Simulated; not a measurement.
# TiRh (Pm-3m): a soft mode frozen in

Which phase does TiRh (Pm-3m) fall into along its unstable mode, and how much energy does it gain?

Method: DFT PBEsol, scalar-relativistic, plane waves, PAW; PAW set soft_1.

## (1) The starting structure

Symmetry: Pm-3m, No. 221, cubic system. The conventional cell has a = 3.071 Å, b = 3.071 Å, c = 3.071 Å, α = 90.00°, β = 90.00°, γ = 90.00°. Nearest to Ti lie 8 Rh at 2.66 Å. Nearest to Rh lie 8 Ti at 2.66 Å. Farther neighbours are not listed.

## (2) Phonons on a q mesh

The cell comes from relaxations at this level that are not shown. Stability and thermal properties need the whole zone. Linear response on a 4×4×4 q mesh gives force constants as far as a supercell of that size would.

File input.yaml:

```yaml
crystal:
  lattice:
    - [3.070674756, 0.0, 0.0]
    - [0.0, 3.070674756, 0.0]
    - [0.0, 0.0, 3.070674756]
  atoms:
    - { symbol: Ti, position: [0.5, 0.5, 0.5] }
    - { symbol: Rh, position: [0.0, 0.0, 0.0] }
kpoints:
  mp_grid: { grid: [16, 16, 16] }
hamiltonian:
  xc: pbesol
  pseudopotentials: { kind: paw, paw: { folder: soft_1 }, xc_functional: pbe }
scf:
  occupations: { method: methfessel_paxton, width: 0.2 }
output:
  eigenvalues: true
phonons:
  method: dfpt
  qmesh: [4, 4, 4]
  temperatures: { t_max: 1000, t_step: 50 }
  qpath:
    path:
      - [[0.0, 0.0, 0.0], [0.0, 0.5, 0.0], [0.5, 0.5, 0.0], [0.0, 0.0, 0.0], [0.5, 0.5, 0.5], [0.0, 0.5, 0.0]]
      - [[0.5, 0.5, 0.5], [0.5, 0.5, 0.0]]
    npoints: 10
```

Run with:

```bash
$ dft run input.yaml --threads 4 --pin off --max-ram 10240MiB --backend cpu --events-out ev --progress --plain --runs-dir out
```

Numbers of over 12 decimals in the logs are rounded to 6 here.

Output:

```text
Engine: dft, x86_64-unknown-linux-gnu
Pseudopotentials: kind: paw
Pseudopotential: Ti, paw, valence charge 12, recommended cutoff 420 eV (normal), soft_1/Ti.paw
Pseudopotential: Rh, paw, valence charge 17, recommended cutoff 420 eV (normal), soft_1/Rh.paw
Functional definition: PBEsol
  exchange = pbesol_x
  correlation = pbesol_c
Crystal: 2 atoms, lattice volume = 28.954 Å³
Basis set: ecut = 420 eV, 587 PW (Γ), exchange–correlation on 48×48×48 points (8 copies of the dense FFT grid, shifted against one another)
Bands: 19, of which v1, the nominal top of the filled ones, is band 15 counted from 1 (14 counted from 0)
Symmetry: 48 space group operations
k-points: 165 of 4096
Non-local potential: Ti, projectors of the file, l = 0: 3, l = 1: 2, l = 2: 3, l = 3: 1
Non-local potential: Rh, projectors of the file, l = 0: 3, l = 1: 2, l = 2: 2, l = 3: 1
PAW form: soft (Blöchl's): semilocal exchange-correlation on the pseudo side does not see the compensation charge
PAW frozen core: Ti, regenerated for the run's functional, and the local potential with it (the file was generated under x = pbe(κ = 0.804, μ = 0.219515), c = pbe(β = 0.066725))
PAW frozen core: Rh, regenerated for the run's functional, and the local potential with it (the file was generated under x = pbe(κ = 0.804, μ = 0.219515), c = pbe(β = 0.066725))
PAW one-centre angular grid: Ti, 590 points (default); XC on 64 Gauss nodes
PAW one-centre angular grid: Rh, 590 points (default); XC on 64 Gauss nodes
Initial density: superposition of atomic densities (chi_scale 0.1, normalization cell, long waves kept (reshape's long-wave potential 0.00 eV rms))
Initial wavefunctions: pseudopotential atomic-orbital guess
Functional: x = pbesol(κ = 0.804, μ = 0.123457), c = pbesol(β = 0.046)
SCF iter   1: F=—  HF=-8819.663980 eV  |F-HF|=—  |Δ(HF+E_count)|=         —  Δρ=3.69e-1  dr2=6.38e1  ethr=3.10e-3  ⟨swp⟩=4.4  Hψ=11535  notcnv=0
preconditioner: auto → none  [metal: Δε(μ)=0.014 eV  Ē_g=4.392 eV  σ=0.200 eV  W_gap=0.06  n_scr=6 (ndim 8)  ℏωp=24.9 eV  f_vac=0.000  D(μ)=2.50/eV (n_scr^D=26)  sad-step TF]
SCF iter   2: F=—  HF=-8816.865125 eV  |F-HF|=—  |Δ(HF+E_count)|=    2.80e0  S|Δr|=    0.00e0  Δρ=2.80e-1  dr2=3.80e1  ethr=3.10e-3  ⟨swp⟩=2.0  Hψ=7244  notcnv=0  defer=13
SCF iter   3: F=—  HF=-8814.273741 eV  |F-HF|=—  |Δ(HF+E_count)|=    2.59e0  S|Δr|=    0.00e0  Δρ=5.18e-2  dr2=9.37e-1  ethr=3.10e-3  ⟨swp⟩=2.9  Hψ=6203  notcnv=0  defer=13
SCF iter   4: F=—  HF=-8814.148500 eV  |F-HF|=—  |Δ(HF+E_count)|=   1.25e-1  S|Δr|=    0.00e0  Δρ=1.54e-2  dr2=3.63e-2  ethr=3.10e-3  ⟨swp⟩=2.8  Hψ=6102  notcnv=0
SCF iter   5: F=—  HF=-8814.144192 eV  |F-HF|=—  |Δ(HF+E_count)|=   4.31e-3  S|Δr|=    0.00e0  Δρ=8.13e-3  dr2=1.98e-2  ethr=1.25e-4  ⟨swp⟩=2.0  Hψ=5873  notcnv=0
SCF iter   6: F=—  HF=-8814.141754 eV  |F-HF|=—  |Δ(HF+E_count)|=   2.44e-3  S|Δr|=    0.00e0  Δρ=1.33e-3  dr2=7.88e-4  ethr=6.82e-5  ⟨swp⟩=1.9  Hψ=3916  notcnv=0
SCF iter   7: F=—  HF=-8814.141668 eV  |F-HF|=—  |Δ(HF+E_count)|=   8.56e-5  S|Δr|=    0.00e0  Δρ=2.37e-4  dr2=2.36e-5  ethr=2.72e-6  ⟨swp⟩=1.4  Hψ=3257  notcnv=0
SCF iter   8: F=—  HF=-8814.141671 eV  |F-HF|=—  |Δ(HF+E_count)|=   2.19e-6  S|Δr|=    0.00e0  Δρ=4.81e-5  dr2=3.32e-7  ethr=8.15e-8  ⟨swp⟩=1.6  Hψ=3411  notcnv=0
SCF iter   9: F=—  HF=-8814.141668 eV  |F-HF|=—  |Δ(HF+E_count)|=   2.48e-6  S|Δr|=    0.00e0  Δρ=3.42e-6  dr2=3.10e-9  ethr=1.14e-9  ⟨swp⟩=2.5  Hψ=5032  notcnv=0
SCF iter  10: F=-8814.141668 eV  HF=-8814.141668 eV  |F-HF|=5.46e-12  |Δ(HF+E_count)|=  6.04e-10  S|Δr|=    0.00e0  Δρ=1.84e-7  dr2=5.14e-12  ethr=1.00e-12  ⟨swp⟩=4.0  Hψ=15185  notcnv=0
SCF 1 converged in 10 iterations: F = -8814.141668 eV  dr2 = 5.14e-12
  greatest PAW one-centre occupation: 0.999 electrons in one spin orbital (limit 2), on the Rh atom at site 1 (counted from 0), in its partial waves of l = 0
phonons: the bands overlap, so this run is a metal and interpolates without the dipole-dipole term. If the crystal is really an insulator or semiconductor, its LO-TO splitting is missing
NSCF: frozen V_eff on 165 k-points
NSCF: frozen V_eff on 405 k-points
DFPT response loops at q = (0, 0, 0) (fractional): preconditioner auto → Kerker (q_TF=auto, 2.729 Å⁻¹) (partly filled bands, converged f_vac=0.000); β = 1.00, the filter's whole step (`scf.mixing.beta` (0.50) is not read by the response loops under this deck's `scf.mixing.preconditioner`; to damp them name `kerker` or `kerker_dos`, under which they read `scf.mixing.beta`, and type it under 1.00, their step now; both keys bind the ground state too); Broyden in place of MSR1
NSCF: frozen V_eff on 2592 k-points
DFPT response loops at q = (0, 0, 0.25) (fractional): mixed as the last ones told, above
NSCF: frozen V_eff on 1458 k-points
DFPT response loops at q = (0, 0, -0.5) (fractional): mixed as the last ones told, above
NSCF: frozen V_eff on 4608 k-points
DFPT response loops at q = (0, 0.25, 0.25) (fractional): mixed as the last ones told, above
NSCF: frozen V_eff on 2592 k-points
DFPT response loops at q = (0, 0.25, -0.5) (fractional): mixed as the last ones told, above
NSCF: frozen V_eff on 1458 k-points
DFPT response loops at q = (0, -0.5, -0.5) (fractional): mixed as the last ones told, above
NSCF: frozen V_eff on 4352 k-points
DFPT response loops at q = (0.25, 0.25, 0.25) (fractional): mixed as the last ones told, above
NSCF: frozen V_eff on 4608 k-points
DFPT response loops at q = (0.25, 0.25, -0.5) (fractional): mixed as the last ones told, above
NSCF: frozen V_eff on 2592 k-points
DFPT response loops at q = (0.25, -0.5, -0.5) (fractional): mixed as the last ones told, above
NSCF: frozen V_eff on 810 k-points
DFPT response loops at q = (-0.5, -0.5, -0.5) (fractional): mixed as the last ones told, above
SCF converged after 10 iterations
Stability not checked: this state was not tested for a lower state beside it, because cold or Methfessel-Paxton smearing, or corrected tetrahedra, fill the levels in a way that the test cannot read (fill_not_monotonic; see scf.lower_state_search)
Free energy (F): -8814.141668 eV
Harris-Foulkes:  -8814.141668 eV  (|F-HF|=5.46e-12)
Internal energy: -8814.141357 eV  (E = F + TS)
E sigma→0 (E₀):  -8814.141590 eV
Entropy (-TS):   -0.000311 eV (-0.156 meV/atom)
Fermi energy:    19.154409 eV
--- Per-component energies (eV) ---
  E_band       = -243.751333
  E_kinetic    = 820.497965
  E_local      = -2385.541270  (includes V_loc(G=0)·N_el)
  E_nonlocal   = 361.769674
  E_hartree    = 911.525547
  E_xc         = -317.345768
  E_vxc        = -399.597055  (∫ρ·V_xc dr)
  E_paw        = -4557.714281  (= ΣΔE_a)
  E_vpaw       = -463.931566  (= ΣTr[D̂ρ^β])
  E_aug_tail   = -0.000075  (compensation charges beyond the density's cutoff)
  E_ewald      = -3647.748735
  E_core_change = 0.415585  (= ΣΔE_core)
  E_smearing   = -0.000311  (= −TS)
  E_closure    = 0.000000  (closes the sum)
  Σ components = -8814.141668   (vs F -8814.141668, Δ=0.00e0)
--- Band table (eV; the first three rows and the last of 165) ---
  k-point 0: bands = [... 11 lower, 16.6678, 16.6678, 16.6678, 19.9365, 19.9365, 21.7132, 21.7132, 21.7132]
  k-point 1: bands = [... 11 lower, 16.6544, 16.6544, 16.6893, 19.8727, 19.9598, 21.5820, 21.5820, 21.6787]
  k-point 2: bands = [... 11 lower, 16.6170, 16.6170, 16.7520, 19.6879, 20.0246, 21.2437, 21.2437, 21.5792]
  k-point 164: bands = [... 11 lower, 17.2064, 17.2064, 17.2064, 18.3334, 18.3334, 21.6589, 21.6589, 27.5365]
--- Phonons (Γ-DFPT): 2 representative perturbations + reference (Σ response iterations 6) ---
  ASR residual: 5.642e-5 → 0.000e0 eV/Å²; symmetrization residual: 4.607e-6 eV/Å²
  ASR residual per site (eV/Å²): 4.83e-5 5.64e-5
  Γ frequencies (cm⁻¹): 0.00 0.00 0.00 193.36 193.36 193.36
--- Phonons (arbitrary-q DFPT): 10 irreducible q on the 4×4×4 mesh ---
  q = [0.0000, 0.0000, 0.0000] (star 1, of the zone-centre solve; hermiticity 2.05e-6, symmetrization 9.82e-13): -0.00 -0.00 0.00 193.36 193.36 193.36
  q = [0.0000, 0.0000, 0.2500] (star 6, 4 solved perturbations in 4032 linear systems a pass and spin channel, the states on 1296 of 4096 k-point pairs; hermiticity 2.05e-6, symmetrization 1.71e-12): 64.53 64.53 98.23 183.57 183.57 198.40
  q = [0.0000, 0.0000, -0.5000] (star 3, 4 solved perturbations in 2268 linear systems a pass and spin channel, the states on 729 of 4096 k-point pairs; hermiticity 6.51e-14, symmetrization 1.01e-12): 62.97 62.97 129.36 170.67 170.67 258.80
  q = [0.0000, 0.2500, 0.2500] (star 12, 4 solved perturbations in 7056 linear systems a pass and spin channel, the states on 2304 of 4096 k-point pairs; hermiticity 1.44e-6, symmetrization 1.34e-13): -6.54 71.78 78.96 175.82 206.82 219.56
  q = [0.0000, 0.2500, -0.5000] (star 12, 6 solved perturbations on 1296 of 4096 k-point pairs; hermiticity 1.45e-6, symmetrization 3.47e-14): -43.98 67.22 68.99 172.94 219.73 266.35
  q = [0.0000, -0.5000, -0.5000] (star 3, 4 solved perturbations in 2268 linear systems a pass and spin channel, the states on 729 of 4096 k-point pairs; hermiticity 1.72e-6, symmetrization 1.65e-13): 35.68 35.68 63.32 172.84 251.90 251.90
  q = [0.2500, 0.2500, 0.2500] (star 8, 2 solved perturbations on 2176 of 4096 k-point pairs; hermiticity 9.44e-7, symmetrization 1.11e-13): -98.34 18.89 18.89 206.22 207.23 207.23
  q = [0.2500, 0.2500, -0.5000] (star 12, 4 solved perturbations in 7056 linear systems a pass and spin channel, the states on 2304 of 4096 k-point pairs; hermiticity 1.62e-6, symmetrization 6.98e-13): -47.46 77.60 80.15 199.64 207.21 257.41
  q = [0.2500, -0.5000, -0.5000] (star 6, 4 solved perturbations in 4032 linear systems a pass and spin channel, the states on 1296 of 4096 k-point pairs; hermiticity 2.64e-6, symmetrization 2.32e-13): 51.86 81.20 81.20 198.30 245.13 245.13
  q = [-0.5000, -0.5000, -0.5000] (star 1, 2 solved perturbations on 405 of 4096 k-point pairs; hermiticity 1.12e-13, symmetrization 2.30e-12): 86.99 86.99 86.99 232.59 232.59 232.59
  sum rule: each row above includes the acoustic sum rule's correction from the zone centre's row sums; it moved no ω² by more than (0.52 cm⁻¹)²
  mesh force constants: q→R imaginary residual 2.96e-18; ASR residual 5.642e-5 → 0.000e0 eV/Å²; symmetrization residual 4.441e-15 eV/Å²
  interpolated dispersion: 62 rows × 6 modes
  density of states and harmonic sums: on the 20×20×20 q-mesh, interpolated from the force constants of a 4×4×4 supercell (no non-analytic term)
  largest difference from the sums on the solved wave vectors: F 5.06e-2 eV, S 6.36e-5 and C_V 1.58e-5 eV/K
  zero-point energy: 0.048729 eV/cell   skipped modes (ω ≤ 0): 151, of them read as no rigid motion or as one in doubt: 148 (5.835e-1 modes/cell left out, lowest -98.34 cm⁻¹)   left out of the sums: 9.73e-2 of the cell's modes: C_V's classical limit lies that fraction below 3 k_B per atom; for a crystal, a wire or a layer, F and S can be off by more, and a phonons.interpolated_qmesh denser along its periods is the remedy for the sampling
```

It took 5.2 min on 4 threads of Intel Xeon 6975P-C (Granite Rapids), shared host; peak memory 3.4 GiB; 20 min of CPU time.

In the SCF lines HF is the Harris–Foulkes energy and dr2 the Hartree energy of the density residual, in eV; the loop may stop once dr2 is under the threshold and the program's other checks hold. Hψ counts applications of the Hamiltonian.

Numbers from this step:

- volume per atom: 14.48 Å³
- gap on the k-mesh: 0 eV
- sum-rule residual before enforcement: 5.64e-5 eV/Å²
- lowest frequency on the path: -98.34 cm⁻¹
- point group: m-3m
- highest frequency on the path or at a solved wavevector: 266.7 cm⁻¹
- highest optical mode at the zone centre (no LO-TO term): 193.4 cm⁻¹
- lowest optical zone-centre mode: 193.4 cm⁻¹
- lowest mode on the q mesh (acoustic modes at Γ apart): -98.34 cm⁻¹

Frequencies (cm⁻¹) solved at each irreducible wavevector; negative means imaginary. Frequencies by wavevector, by row:

| q in reciprocal lattice units | star | mode 1 | mode 2 | mode 3 | mode 4 | mode 5 | mode 6 |
| --- | --- | --- | --- | --- | --- | --- | --- |
| 0 0 0 | 1 | 0 | 0 | 0 | 193.4 | 193.4 | 193.4 |
| 0 0 0.25 | 6 | 64.5 | 64.5 | 98.2 | 183.6 | 183.6 | 198.4 |
| 0 0 -0.5 | 3 | 63 | 63 | 129.4 | 170.7 | 170.7 | 258.8 |
| 0 0.25 0.25 | 12 | -6.5 | 71.8 | 79 | 175.8 | 206.8 | 219.6 |
| 0 0.25 -0.5 | 12 | -44 | 67.2 | 69 | 172.9 | 219.7 | 266.4 |
| 0 -0.5 -0.5 | 3 | 35.7 | 35.7 | 63.3 | 172.8 | 251.9 | 251.9 |
| 0.25 0.25 0.25 | 8 | -98.3 | 18.9 | 18.9 | 206.2 | 207.2 | 207.2 |
| 0.25 0.25 -0.5 | 12 | -47.5 | 77.6 | 80.2 | 199.6 | 207.2 | 257.4 |
| 0.25 -0.5 -0.5 | 6 | 51.9 | 81.2 | 81.2 | 198.3 | 245.1 | 245.1 |
| -0.5 -0.5 -0.5 | 1 | 87 | 87 | 87 | 232.6 | 232.6 | 232.6 |

Interpolated from a 4×4×4 q mesh. The phonon branches at the labelled points (cm⁻¹):

```csv
point,branch 1,branch 2,branch 3,branch 4,branch 5,branch 6
Γ,0,0,0,193,193,193
halfway,64,64,98,184,184,198
X,63,63,129,171,171,259
halfway,-44,67,69,173,220,266
M,36,36,63,173,252,252
halfway,-6,72,79,176,207,220
Γ,0,0,0,193,193,193
halfway,-98,19,19,206,207,207
R,87,87,87,233,233,233
halfway,-48,78,80,200,207,257
X,63,63,129,171,171,259
jump to R,87,87,87,233,233,233
halfway,52,81,81,198,245,245
M,36,36,63,173,252,252
```

The phonon branches as a text plot (rows in cm⁻¹):

```
    259 |      *********                            ******      *
    244 |            ** ***                      ***       *****
    229 |     *     *      **              *******        *
    213 |    *     *         **         ***       ***      **
    198 |** *     *            *********            ***      *
    183 | *****  *           ***** *                 ****     **
    168 |      **************  *    ***                 **      *
    153 |
    137 |
    122 |     ****                                      **
    107 |    *
     92 |   *     *           **    *       ********   *  ***
     77 |  *  *    *      ***** *    **    * *  **  ***    * *
     61 |   ** ***********     *         ** *         ****  * ***
     46 | **         **    **   ** *              *          ****
     31 |**            ****      *
     16 |*        *   *   ***      **** *              *
      1 |                    *  ***
    -15 |                     **                   *
    -30 |          * *                 *
    -45 |           *                      *        * *
    -60 |                              *             *
    -75 |
    -91 |                               ***
         Γ      X      M          Γ            R        X|R     M
```

Symmetry leaves 10 wavevectors to solve. The lowest mode among them, the acoustic zeros apart, lies at q = (0.25, 0.25, 0.25) and is imaginary, 98.3i cm⁻¹, so the energy falls along it.

## (3) The mode frozen in, largest atomic shift 0 Å

The mode followed lies at q = (0.25, 0.25, -0.5) with frequency 47.5i cm⁻¹, one of the unstable modes though not the softest. At small amplitude the distorted cell has space group no. 63 by a symmetry search on the positions. The undistorted cell that holds it gives the zero of energy on the same k mesh.

System of this step: TiRh. It takes space group Pm-3m (No. 221, cubic). Conventional cell: a = 3.071 Å, b = 3.071 Å, c = 3.071 Å, α = 90.00°, β = 90.00°, γ = 90.00°. Ti has 8 Rh at 2.66 Å nearest. Rh has 8 Ti at 2.66 Å nearest. Farther neighbours are not listed.

input.yaml, the sections that differ from step 2:

```yaml
crystal:
  lattice:
    - [-3.070674756, 3.070674756, 0.0]
    - [-3.070674756, -3.070674756, -3.070674756]
    - [-3.070674756, -3.070674756, 3.070674756]
  atoms:
    - { symbol: Ti, position: [0.5, 0.25, 0.75] }
    - { symbol: Ti, position: [0.0, 0.0, 0.5] }
    - { symbol: Ti, position: [0.5, 0.75, 0.25] }
    - { symbol: Ti, position: [0.0, 0.5, 0.0] }
    - { symbol: Rh, position: [0.5, 0.75, 0.75] }
    - { symbol: Rh, position: [0.0, 0.5, 0.5] }
    - { symbol: Rh, position: [0.5, 0.25, 0.25] }
    - { symbol: Rh, position: [1.0, 1.0, 0.0] }
kpoints:
  mp_grid: { grid: [8, 8, 8] }
output:
  forces: true
  stress: true
  eigenvalues: true
# hamiltonian, scf: as in step 2
# phonons: removed
```

Output:

```text
[...]
Crystal: 8 atoms, lattice volume = 115.814 Å³
Basis set: ecut = 420 eV, 2275 PW (Γ), exchange–correlation on 60×72×72 points (8 copies of the dense FFT grid, shifted against one another)
Bands: 70, of which v1, the nominal top of the filled ones, is band 58 counted from 1 (57 counted from 0)
Symmetry: 32 space group operations
[...]
k-points: 105 of 512
[...]
k-point 0: bands = [... 54 lower, 18.2660, 18.9792, 18.9792, 19.0800, 19.5057, 19.5057, 19.8307, 19.8307, ... 8 higher]
  k-point 1: bands = [... 54 lower, 18.1166, 18.9656, 19.1538, 19.3166, 19.4721, 19.5747, 19.5890, 19.6882, ... 8 higher]
  k-point 2: bands = [... 54 lower, 17.7120, 18.4450, 19.3497, 19.3936, 19.4554, 19.5133, 19.5410, 19.7231, ... 8 higher]
  k-point 104: bands = [... 54 lower, 17.6945, 17.6945, 17.8961, 17.8961, 18.9791, 18.9791, 19.4028, 19.4028, ... 8 higher]
[key lines of the parts left out:]
SCF converged after 9 iterations
Free energy (F): -35256.567397 eV
Fermi energy:    19.152804 eV
P = ⅓ Tr σ = -0.0105 GPa (-0.105 kbar)
```

Run time: 7.5 s. Hardware: 4 threads; peak memory 0.95 GiB.

Numbers from this step:

```yaml
pressure: -0.01051 GPa
energy_from_the_undistorted_cell: 0 meV/atom
```

The run ends at a pressure of -0.01 GPa.

## (4) The mode frozen in, largest atomic shift 0.08 Å

The atoms are moved along the unstable eigenvector, the largest shift by 0.08 Å, with the cell fixed.

input.yaml, the sections that differ from step 3:

```yaml
crystal:
  lattice:
    - [-3.070674756, 3.070674756, 0.0]
    - [-3.070674756, -3.070674756, -3.070674756]
    - [-3.070674756, -3.070674756, 3.070674756]
  atoms:
    - { symbol: Ti, position: [0.5, 0.2549195636, 0.7450804364] }
    - { symbol: Ti, position: [0.0, -0.0049195636, 0.5049195636] }
    - { symbol: Ti, position: [0.5, 0.7450804364, 0.2549195636] }
    - { symbol: Ti, position: [0.0, 0.5049195636, -0.0049195636] }
    - { symbol: Rh, position: [0.5, 0.7592110932, 0.7592110932] }
    - { symbol: Rh, position: [0.0, 0.4907889068, 0.4907889068] }
    - { symbol: Rh, position: [0.5, 0.2407889068, 0.2407889068] }
    - { symbol: Rh, position: [1.0, 1.0092110932, 0.0092110932] }
# kpoints, hamiltonian, scf, output: as in step 3
```

Output:

```text
[...]
Crystal: 8 atoms, lattice volume = 115.814 Å³
Basis set: ecut = 420 eV, 2275 PW (Γ), exchange–correlation on 60×72×72 points (8 copies of the dense FFT grid, shifted against one another)
Bands: 70, of which v1, the nominal top of the filled ones, is band 58 counted from 1 (57 counted from 0)
Symmetry: 8 space group operations
[...]
k-points: 105 of 512
[...]
k-point 0: bands = [... 54 lower, 18.2031, 18.8760, 18.9296, 19.0863, 19.4571, 19.5573, 19.8309, 19.9191, ... 8 higher]
  k-point 1: bands = [... 54 lower, 18.0670, 18.9713, 19.0815, 19.2375, 19.4473, 19.5354, 19.6938, 19.7284, ... 8 higher]
  k-point 2: bands = [... 54 lower, 17.6851, 18.4692, 19.2560, 19.3768, 19.4346, 19.4574, 19.5879, 19.7292, ... 8 higher]
  k-point 104: bands = [... 54 lower, 17.7304, 17.7304, 17.9272, 17.9272, 18.9115, 18.9115, 19.3793, 19.3793, ... 8 higher]
[key lines of the parts left out:]
SCF converged after 10 iterations
Free energy (F): -35256.572439 eV
Fermi energy:    19.122609 eV
P = ⅓ Tr σ = 0.1553 GPa (1.553 kbar)
```

The job ended after 7.6 s (4 threads; peak memory 0.94 GiB).

This step gave:

```yaml
pressure: 0.1553 GPa
energy_from_the_undistorted_cell: -0.58 meV/atom
```

The energy, extrapolated to zero smearing, is -0.58 meV/atom against the undistorted cell.

The run ends at a pressure of 0.16 GPa, with forces up to 0.13 eV/Å.

(Continued in part 2 of 3.)

[Logs are printed without paths, hosts, clocks, repeated set-up lines and the standing remarks that a program may print on its own settings, such as how far it seeks lower states.]

[Hosts, paths, dates, database ids (printed as entryN), source tags and the programs' standing remarks are cut or masked in the printed files.]
